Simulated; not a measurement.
# BiBrO (P4/nmm):H_i (+1), local modes and isotope shifts

Which modes are local to H_i in BiBrO (P4/nmm), and how do they shift with mass?

Program: an electronic-structure code. Level of theory: plane-wave PAW DFT, PBEsol; finite-displacement force constants among the atoms nearest to a defect, the others at rest. Results are calculated unless marked as measured.

## Step 1: The starting structure

The cell holds 49 atoms: 16 Bi, 16 Br, 16 O and 1 H. Its edges and angles: a = 11.045 Å, b = 11.045 Å, c = 8.339 Å, α = 90.0°, β = 90.0°, γ = 90.0°. It derives from BiBrO (space group P4/nmm). Nearest the centre at fractional (0.501, 0.375, 0.428): H49 at 0.58 Å, Br8 at 1.40 Å, Br29 at 2.12 Å, Bi27 at 2.78 Å, Br43 at 3.20 Å, Br31 at 3.21 Å, Br18 at 3.66 Å, Br6 at 3.68 Å. The cell carries charge +1.

The cell's shortest repeat is 8.3 Å.

## Step 2: Vibrational modes, charge +1

Displacing only the atoms next to the defect is far cheaper than the whole cell and serves for modes that stay there; each atom costs up to six self-consistent solves.

The 14 atoms nearest to the defect's light atom are displaced in turn, the others stay at rest.

The choice cuts a shell of neighbours at 4.38 Å, so modes on the outermost atoms depend on the cut, which can also split degenerate modes.

phon.qp1.n14/input.yaml

```yaml
crystal:
  lattice:
    - [7.81015042, 7.81015042, 0.0]
    - [-7.81015042, 7.81015042, 0.0]
    - [0.0, 0.0, 8.33899773]
  atoms:
    - { symbol: Bi, position: [0.12593039178, 0.12293793412, 0.8483722899] }
    - { symbol: Bi, position: [0.37081015892, 0.37430557695, 0.85515866942] }
    - { symbol: Bi, position: [0.11883576846, 0.37431141981, 0.14888678776] }
    - { symbol: Bi, position: [0.37533212579, 0.12027883578, 0.14723046959] }
    - { symbol: Br, position: [0.12335502694, 0.37431043877, 0.6622600501] }
    - { symbol: Br, position: [0.37311727052, 0.12241985572, 0.66046483951] }
    - { symbol: Br, position: [0.12419315696, 0.12447936222, 0.33632205285] }
    - { symbol: Br, position: [0.38233618285, 0.37430341344, 0.36680375441] }
    - { symbol: O, position: [-0.00015984124, -0.00066965216, -0.00180025564] }
    - { symbol: O, position: [0.25005940269, 0.24991659141, 0.00275620322] }
    - { symbol: O, position: [-0.00016098907, 0.25082546785, -0.00180083045] }
    - { symbol: O, position: [0.25042721146, -0.00096523534, -0.00068078089] }
    - { symbol: Bi, position: [0.12593074922, 0.62568652889, 0.84836395138] }
    - { symbol: Bi, position: [0.37408171235, 0.87431293244, 0.84556856978] }
    - { symbol: Bi, position: [0.12369696055, 0.87432019044, 0.1498351894] }
    - { symbol: Bi, position: [0.37533293965, 0.62834944103, 0.14721813362] }
    - { symbol: Br, position: [0.12527249299, 0.87429853502, 0.65992916118] }
    - { symbol: Br, position: [0.37310417911, 0.62618907501, 0.66046290421] }
    - { symbol: Br, position: [0.12418940793, 0.62413338688, 0.33632814491] }
    - { symbol: Br, position: [0.37561690976, 0.87430166238, 0.33569205973] }
    - { symbol: O, position: [-0.00016618614, 0.49778813717, -0.00181803003] }
    - { symbol: O, position: [0.25043610123, 0.74958710048, -0.00067885646] }
    - { symbol: O, position: [-0.00016571727, 0.74928709957, -0.00181410269] }
    - { symbol: O, position: [0.25006931554, 0.49869868448, 0.00275083004] }
    - { symbol: Bi, position: [0.62435815683, 0.12025858738, 0.84916804597] }
    - { symbol: Bi, position: [0.88081948761, 0.37430523447, 0.84750153835] }
    - { symbol: Bi, position: [0.62882105092, 0.37431479267, 0.14117237399] }
    - { symbol: Bi, position: [0.873747029, 0.12293588711, 0.14803270785] }
    - { symbol: Br, position: [0.61735814082, 0.37430723187, 0.62951797966] }
    - { symbol: Br, position: [0.87548919415, 0.12447268251, 0.66003501079] }
    - { symbol: Br, position: [0.62655316022, 0.12242206719, 0.33587727505] }
    - { symbol: Br, position: [0.87628160758, 0.37430307893, 0.33411312926] }
    - { symbol: O, position: [0.49985239358, -0.00114203231, -0.00179305121] }
    - { symbol: O, position: [0.74960296235, 0.24991568175, -0.00638722788] }
    - { symbol: O, position: [0.49982641976, 0.2498794835, -0.00183894001] }
    - { symbol: O, position: [0.74925635429, -0.00096617243, -0.00292930242] }
    - { symbol: Bi, position: [0.62435621029, 0.62836808645, 0.84916092384] }
    - { symbol: Bi, position: [0.87598500183, 0.87431613159, 0.84653959184] }
    - { symbol: Bi, position: [0.62561300137, 0.87431114615, 0.15084556903] }
    - { symbol: Bi, position: [0.87374434565, 0.6256892362, 0.14800666952] }
    - { symbol: Br, position: [0.62406764572, 0.87430716743, 0.66067432906] }
    - { symbol: Br, position: [0.8754885401, 0.62415095306, 0.66005277011] }
    - { symbol: Br, position: [0.62656058031, 0.62619957337, 0.33588943435] }
    - { symbol: Br, position: [0.87441685112, 0.874307534, 0.33646143508] }
    - { symbol: O, position: [0.49982644334, 0.49875440992, -0.00185128043] }
    - { symbol: O, position: [0.74925506181, 0.74959672571, -0.00293971324] }
    - { symbol: O, position: [0.49984657293, 0.74976487789, -0.00179388221] }
    - { symbol: O, position: [0.74960461583, 0.4987176307, -0.00639586424] }
    - { symbol: H, position: [0.49983571487, 0.3743455927, 0.49826825989] }
  host:
    repeats: [2, 2, 1]
    atoms:
      - { symbol: Bi, position: [0.25, 0.25, 0.84960258] }
      - { symbol: Bi, position: [0.75, 0.75, 0.84960258] }
      # ... 10 more atoms of the perfect host
total_charge: 1
basis:
  ecutwfc: 420
  xc_grid: 2
hamiltonian:
  xc: pbesol
kpoints:
  mp_grid: { grid: [1, 1, 1] }
scf:
  occupations: { method: fermi_dirac, width: 0.01 }
  max_iter: 80
output: {}
checkpoint:
  read: "../qp1.relax_smeared.run"
  write: "../phon.qp1.n14.run"
  compress: false
  write_wavefunctions: false
  write_every: 100000
phonons:
  supercell: [1, 1, 1]
  displaced_sites: [1, 3, 4, 5, 7, 15, 17, 24, 26, 28, 30, 36, 42, 48]
```

Started as:

```sh
$ dft run input.yaml --threads 4 --pin off --max-ram 7536MiB --backend cpu --events-out ev --progress --plain --runs-dir out
```

Numbers of over 12 decimals in the logs are rounded to 6 here.

The program printed:

```text
[... repeated set-up lines and file paths are left out, and long positions are rounded to six places ...]
Engine: dft, x86_64-unknown-linux-gnu
Pseudopotentials: kind: paw
Pseudopotential: Bi, paw, valence charge 15, recommended cutoff 420 eV (normal), Bi.paw
Pseudopotential: Br, paw, valence charge 7, recommended cutoff 420 eV (normal), Br.paw
Pseudopotential: O, paw, valence charge 6, recommended cutoff 420 eV (normal), O.paw
Pseudopotential: H, paw, valence charge 1, recommended cutoff 420 eV (normal), H.paw
Functional definition: PBEsol
  exchange = pbesol_x
  correlation = pbesol_c
Crystal: 49 atoms, lattice volume = 1017.332 Å³
Basis set: ecut = 420 eV, 19855 PW (Γ), exchange–correlation on 150×150×120 points (8 copies of the dense FFT grid, shifted against one another)
Bands: 273, of which v1, the nominal top of the filled ones, is band 224 counted from 1 (223 counted from 0)
Symmetry: 1 space group operations
k-points: 1
Non-local potential: Bi, projectors of the file, l = 0: 2, l = 1: 2, l = 2: 2, l = 3: 2
Non-local potential: Br, projectors of the file, l = 0: 2, l = 1: 2, l = 2: 2
Non-local potential: O, projectors of the file, l = 0: 2, l = 1: 2, l = 2: 1
Non-local potential: H, projectors of the file, l = 0: 2, l = 1: 1
PAW form: soft (Blöchl's): semilocal exchange-correlation on the pseudo side does not see the compensation charge
PAW frozen core: Bi, regenerated for the run's functional, and the local potential with it (the file was generated under x = pbe(κ = 0.804, μ = 0.219515), c = pbe(β = 0.066725))
PAW frozen core: Br, regenerated for the run's functional, and the local potential with it (the file was generated under x = pbe(κ = 0.804, μ = 0.219515), c = pbe(β = 0.066725))
PAW frozen core: O, regenerated for the run's functional, and the local potential with it (the file was generated under x = pbe(κ = 0.804, μ = 0.219515), c = pbe(β = 0.066725))
PAW one-centre angular grid: Bi, 590 points (default); XC on 64 Gauss nodes
PAW one-centre angular grid: Br, 110 points (default); XC on 64 Gauss nodes
PAW one-centre angular grid: O, 110 points (default); XC on 64 Gauss nodes
PAW one-centre angular grid: H, 110 points (default); XC on 64 Gauss nodes
Initial density: read from a saved state, or passed on in memory by an earlier SCF of this step, an earlier step, the calling program or the single point that the run made first
Initial wavefunctions: those read from a saved state, or passed on in memory by an earlier step or the calling program
Functional: x = pbesol(κ = 0.804, μ = 0.123457), c = pbesol(β = 0.046)
iter 1 solved again at ethr=8.74e-12 eV; its pass at ethr=3.10e-3 eV (dr2=3.92e-8 eV) is discarded
SCF iter   1: F=—  HF=-248666.672814 eV  |F-HF|=—  |Δ(HF+E_count)|=         —  Δρ=1.74e-6  dr2=3.94e-8  ethr=8.74e-12  ⟨swp⟩=2.0  Hψ=773  notcnv=0
preconditioner: auto → Resta (q_TF=auto, 2.380 Å⁻¹)  ε∞=3.3  [insulator: Δε(μ)=2.420 eV  Ē_g=16.423 eV  σ=0.010 eV  W_gap=1.00  n_scr=230 (ndim 8)  ℏωp=24.6 eV  f_vac=0.010  D(μ)=0.00/eV (n_scr^D=0)  ε∞_Penn≈3.3]
SCF iter   2: F=—  HF=-248666.672814 eV  |F-HF|=—  |Δ(HF+E_count)|=   2.24e-9  Δρ=1.09e-6  dr2=1.31e-8  ethr=8.74e-12  ⟨swp⟩=2.0  Hψ=323  notcnv=0
SCF iter   3: F=—  HF=-248666.672814 eV  |F-HF|=—  |Δ(HF+E_count)|=   2.15e-9  Δρ=6.66e-7  dr2=5.42e-9  ethr=2.92e-12  ⟨swp⟩=2.0  Hψ=340  notcnv=0
SCF iter   4: F=—  HF=-248666.672814 eV  |F-HF|=—  |Δ(HF+E_count)|=   1.31e-9  Δρ=1.51e-7  dr2=3.08e-10  ethr=1.21e-12  ⟨swp⟩=2.0  Hψ=401  notcnv=0
SCF iter   5: F=-248666.672814 eV  HF=-248666.672814 eV  |F-HF|=5.82e-11  |Δ(HF+E_count)|=  1.16e-10  Δρ=6.13e-8  dr2=3.94e-11  ethr=1.00e-12  ⟨swp⟩=5.0  Hψ=963  notcnv=0
SCF 1 converged in 5 iterations: F = -248666.672814 eV  dr2 = 3.94e-11
[...]
SCF 2 converged in 8 iterations: F = -248666.672807 eV  dr2 = 6.22e-12
[...]
SCF 10 converged in 9 iterations: F = -248666.672787 eV  dr2 = 4.51e-12
[...]
SCF 11 converged in 6 iterations: F = -248666.672782 eV  dr2 = 4.20e-12
[...]
SCF 12 converged in 10 iterations: F = -248666.672777 eV  dr2 = 1.29e-12
[...]
SCF 13 converged in 6 iterations: F = -248666.672783 eV  dr2 = 5.47e-12
[...]
SCF 14 converged in 8 iterations: F = -248666.672806 eV  dr2 = 4.51e-12
[...]
SCF 81 converged in 6 iterations: F = -248666.672786 eV  dr2 = 4.29e-12
[...]
SCF 82 converged in 9 iterations: F = -248666.672785 eV  dr2 = 3.78e-12
[...]
SCF 83 converged in 6 iterations: F = -248666.672784 eV  dr2 = 4.28e-12
[...]
SCF 84 converged in 10 iterations: F = -248666.672784 eV  dr2 = 1.32e-12
[...]
SCF 85 converged in 6 iterations: F = -248666.672776 eV  dr2 = 5.27e-12
SCF converged after 5 iterations
Free energy (F): -248666.672814 eV
Harris-Foulkes:  -248666.672814 eV  (|F-HF|=5.82e-11)
Internal energy: -248666.672814 eV  (E = F + TS)
E sigma→0 (E₀):  -248666.672814 eV
Fermi energy:    8.219880 eV
--- Per-component energies (eV) ---
  E_band       = -1986.926012
  E_kinetic    = 9750.004436
  E_local      = -45966.619948  (includes V_loc(G=0)·N_el)
  E_nonlocal   = 10963.424758
  E_hartree    = 17055.107773
  E_xc         = -7770.804091
  E_vxc        = -5482.012933  (∫ρ·V_xc dr)
  E_paw        = -205833.874257  (= ΣΔE_a)
  E_vpaw       = -5361.968213  (= ΣTr[D̂ρ^β])
  E_aug_tail   = 0.030882  (compensation charges beyond the density's cutoff)
  E_ewald      = -26867.419333
  E_core_change = 3.476967  (= ΣΔE_core)
  E_smearing   = -0.000000  (= −TS)
  E_closure    = -0.000000  (closes the sum)
  E_deformation_potential = 14.006364  (in the stress; not in F)
  Σ components = -248666.672814   (vs F -248666.672814, Δ=0.00e0)
--- Forces (eV/Å), atoms counted from 1 ---
  atom   1  Bi    -0.00008436    -0.00082194    -0.00104740
  atom   2  Bi    -0.00000208     0.00108317    -0.00126260
  [... 3 atoms left out ...]
  atom   6  Br     0.00034972    -0.00037344     0.00039646
  [... 1 atom left out ...]
  atom   8  Br    -0.00347100    -0.00304895    -0.00255140
  [... 9 atoms left out ...]
  atom  18  Br    -0.00027199     0.00074609     0.00031225
  [... 8 atoms left out ...]
  atom  27  Bi    -0.00055044     0.00027649     0.00151480
  [... 1 atom left out ...]
  atom  29  Br     0.00279345     0.00325668     0.00334249
  [... 1 atom left out ...]
  atom  31  Br     0.00009097    -0.00008994     0.00041082
  [... 11 atoms left out ...]
  atom  43  Br    -0.00017296     0.00004653     0.00011236
  [... 1 atom left out ...]
  atom  45  O     -0.00019229     0.00119368     0.00084486
  [... 3 atoms left out ...]
  atom  49  H      0.00049710    -0.00029542    -0.00127600
  max |Σ_I F_I| component: 8.86e-7 eV/Å
--- Band table (eV) ---
  k-point 0: bands = ["-15.0413", "-15.0184", "-15.0121", "-15.0014", [... 265 left out ...] "13.3570", "13.5862", "13.7591", "13.9899"]
--- Phonons: 84 displaced members + reference (amplitude 0.0025 Å, Σ member SCF iterations 644) ---
  symmetry images taken by strict's conditions (phonons.symmetry_images: auto; settled by no image being taken that strict refuses)
  force constants formed among 14 of 49 sites (Bi 1, Bi 3, Br 4, Br 5, Br 7, Bi 15, Br 17, Bi 24, Bi 26, Br 28, Br 30, Bi 36, Br 42, H 48); the other 35 at rest. The modes move the named sites alone.
  the frequencies, the zero-point energy and the sums are of the block with the acoustic sum rule laid on its rows. Row sums over every site: 1.8e-4 eV/Å² at the most
  transpose residual: 7.8e-5 eV/Å²
  largest component of a force at the reference: 3.5e-3 eV/Å on a named site, 1.7e-3 eV/Å on a site at rest
  frequencies among the named sites at Γ of the cell (cm⁻¹): 55.63 67.29 67.56 71.22 73.92 74.54 74.65 77.59 77.65 82.81 84.16 86.20 86.55 87.68 87.92 89.35 90.16 90.47 92.81 93.12 96.11 96.36 96.74 99.79 100.59 102.67 103.56 106.75 110.80 112.77 116.29 [...]
  unstable modes among the named sites: 0
  frequencies as built, with no sum rule (cm⁻¹): 55.63 67.29 67.56 71.22 73.92 74.54 74.65 77.59 77.65 82.81 84.16 86.20 86.55 87.68 87.92 89.35 90.17 90.47 92.81 93.12 96.11 96.36 96.74 99.79 100.59 102.68 103.56 106.75 110.80 112.77 116.29 121.44 123.67 [...]
  zero-point energy: 0.377911 eV/cell   skipped modes (ω ≤ 0): 0
  not written: the harmonic force-constant file, the file of eigenvectors (these modes' are written with the force constants), the density of states and the dispersion, which are of every site
```

Run time: 5.6 min. Hardware: 4 threads of Intel Xeon Platinum 8488C (Sapphire Rapids), shared host; peak memory 1.3 GiB; 21 min of CPU time.

Frequencies (cm⁻¹): 56, 67, 68, 71, 74, 75, 75, 78, 78, 83, 84, 86, 87, 88, 88, 89, 90, 90, 93, 93, 96, 96, 97, 100, 101, 103, 104, 107, 111, 113, 116, 121, 124, 127, 137, 139, 145, 155, 208, 565, 659, 963.

The highest modes, neighbours within 0.3 cm⁻¹ together, with the atoms that hold the largest share of the mass-weighted motion:

| mode (cm⁻¹) | modes | mostly on | share |
| --- | --- | --- | --- |
| 963 | 1 | H49 | 0.99 |
| 659 | 1 | H49 | 1.00 |
| 565 | 1 | H49 | 0.99 |
| 208 | 1 | 2 Br atoms | 1.00 |
| 155 | 1 | 6 Bi atoms | 0.98 |
| 145 | 1 | 6 Bi atoms | 0.99 |
| 139 | 1 | 6 Bi atoms | 0.96 |
| 137 | 1 | 6 Bi atoms | 0.82 |
| 127 | 1 | 6 Bi atoms | 0.97 |
| 124 | 1 | 4 Bi atoms | 0.97 |
| 121 | 1 | 6 Bi atoms | 0.94 |
| 116 | 1 | 6 Bi atoms | 0.68 |

Displacements in the mode at 963 cm⁻¹, the longest set to 1:

| atom | x | y | z |
| --- | --- | --- | --- |
| H49 | -0.54 | -0.54 | -0.65 |

The same force constants with one atom's mass changed (harmonic; one of equivalent atoms and modes; a selection: the three modes with most weight on each atom were tried, and rows pass where the shift fits the atom's share). 0.113 u is the muon, whose zero-point motion makes the harmonic value poor.

| atom | mass (u) | new mass (u) | mode (cm⁻¹) | with the new mass (cm⁻¹) | old over new |
| --- | --- | --- | --- | --- | --- |
| H49 | 1.008 | 0.113 | 963 | 2862 | 0.336 |
| H49 | 1.008 | 0.113 | 659 | 1962 | 0.336 |
| H49 | 1.008 | 0.113 | 565 | 1680 | 0.337 |
| H49 | 1.008 | 2.014 | 963 | 684 | 1.409 |
| H49 | 1.008 | 2.014 | 659 | 467 | 1.412 |
| H49 | 1.008 | 2.014 | 565 | 402 | 1.408 |
| H49 | 1.008 | 3.016 | 963 | 561 | 1.718 |
| H49 | 1.008 | 3.016 | 659 | 382 | 1.725 |
| H49 | 1.008 | 3.016 | 565 | 329 | 1.716 |

## Step 3: Fewer atoms displaced

How many atoms must move for the mode to settle, and what does each cost?

The input phon.qp1.n1/input.yaml has the atoms of phon.qp1.n14/input.yaml; these sections differ:

```yaml
checkpoint:
  read: "../qp1.relax_smeared.run"
  write: "../phon.qp1.n1.run"
  compress: false
  write_wavefunctions: false
  write_every: 100000
phonons:
  supercell: [1, 1, 1]
  displaced_sites: [48]
```

The program printed:

```text
[...]
Crystal: 49 atoms, lattice volume = 1017.332 Å³
Basis set: ecut = 420 eV, 19855 PW (Γ), exchange–correlation on 150×150×120 points (8 copies of the dense FFT grid, shifted against one another)
Bands: 273, of which v1, the nominal top of the filled ones, is band 224 counted from 1 (223 counted from 0)
[... 1 set-up line as in the run before ...]
k-points: 1
[...]
--- Band table (eV) ---
[...]
force constants formed among 1 of 49 sites (H 48); the other 48 at rest. The modes move the named sites alone.
[...]
transpose residual: 1.3e-5 eV/Å²
[...]
frequencies among the named sites at Γ of the cell (cm⁻¹): 563.24 657.90 959.75
  unstable modes among the named sites: 0
  frequencies as built, with no sum rule (cm⁻¹): 563.24 657.90 959.76
  zero-point energy: 0.135198 eV/cell   skipped modes (ω ≤ 0): 0
[...]
[key lines of the parts left out:]
SCF converged after 5 iterations
Free energy (F): -248666.672814 eV
Fermi energy:    8.219880 eV
```

The job ended after 27 s (4 threads; peak memory 1.3 GiB).

The three highest modes against the number of displaced atoms:

| atoms | modes (cm⁻¹) | time |
| --- | --- | --- |
| 1 | 960, 658, 563 | 27 s |
| 2 | 961, 658, 564 | 53 s |
| 4 | 962, 659, 565 | 1.9 min |
| 8 | 962, 659, 565 | 4.2 min |
| 14 | 963, 659, 565 | 5.6 min |

## Step 4: Outcome

```json
{
 "atoms displaced": "14",
 "highest modes": "963, 659, 565, 208 cm⁻¹",
 "highest mode lies on": "H49, share 0.99"
}
```

**Reading.** The highest mode among the displaced atoms lies at 963 cm⁻¹, with a share of 0.99 on H49. More than 3 % above the host's highest zone-centre mode (508 cm⁻¹, from a linear-response run of the host's unit cell, which may be at another functional or a lower cutoff, so it is good to some per cent) lie 963 cm⁻¹ (H49), 659 cm⁻¹ (H49), 565 cm⁻¹ (H49). A mode above the host's spectrum can't spread into the crystal, and holding atoms can only lower the highest mode, so that one is local unless the host has higher modes off the zone centre. In the relaxed cell the nearest neighbours of H49 are Br29 at 1.70 Å, Br8 at 1.70 Å and Bi2 at 3.30 Å. Deuterium moves the 963 cm⁻¹ mode to 684 cm⁻¹, a ratio of 1.409 against √2 = 1.414 for a hydrogen on a fixed wall. The highest mode is within 1 % of its last value from 1 atom on, at 27 s against 5.6 min. Limits: harmonic modes at zero temperature, the far atoms held, one cell of 49 atoms sampled at the zone centre, and PBEsol's own bond lengths, which move frequencies by a few per cent.

[Logs are printed without paths, hosts, clocks, repeated set-up lines and the standing remarks that a program may print on its own settings, such as how far it seeks lower states.]

[Hosts, paths, dates, database ids (printed as entryN), source tags and the programs' standing remarks are cut or masked in the printed files.]

[For some hosts the program warned that the k-mesh of the response run may be too coarse for force constants and the static dielectric constant; such warnings are not shown here.]
